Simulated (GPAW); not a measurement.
An input for GPAW 26.7.0 (LiF (Griceite)):

```python
import json
import numpy as np
from gpaw.mpi import world
from gpaw.response.g0w0 import G0W0

gw = G0W0('full.gpw',
    filename='gw',
    kpts=[0],
    bands=(2, 6),
    ecut=175,
    nbands=85,
    integrate_gamma='WS',
    ppa=True)
gw.calculate()
res = {mode: {k: v for k, v in r.items() if k != 'sigma_eskwn'}
       for mode, r in gw.all_results.items()}

if world.rank == 0:
    with open('result.json', 'w') as f:
        json.dump(res, f, default=lambda x: x.tolist())
```

```sh
mpirun -n 4 gpaw python run.py
```

The stored states that it reads are on a 8×8×8 mesh. The structure is cubic, space group Fm-3m (No. 225). The conventional cell has a = 4.028 Å, b = 4.028 Å, c = 4.028 Å, α = 90.00°, β = 90.00°, γ = 90.00°. Nearest to Li lie 6 F at 2.01 Å. F has 6 Li at 2.01 Å nearest. Farther neighbours and most contacts between anions are not listed.

Question: How long will it take on 4 MPI ranks of Arm Neoverse V1, shared host, and how much memory?

It took 2 min; on shared hardware allow 61 s to 4.1 min. Peak host memory was 1.1 GiB.

The screening grows as filled bands × empty bands × pairs of k points, times the square of the screening basis for the matrix.

[Paths, hosts, dates, memory and timing lines, banners, echoed tables and standing remarks are left out of the program output.]

[Logs are printed without paths, hosts, clocks, repeated set-up lines and the standing remarks that a program may print on its own settings, such as how far it seeks lower states.]

[Runs of the session that timed out or met a known fault of the program may be left out.]

[Hosts, paths, dates, database ids (printed as entryN), source tags and the programs' standing remarks are cut or masked in the printed files.]
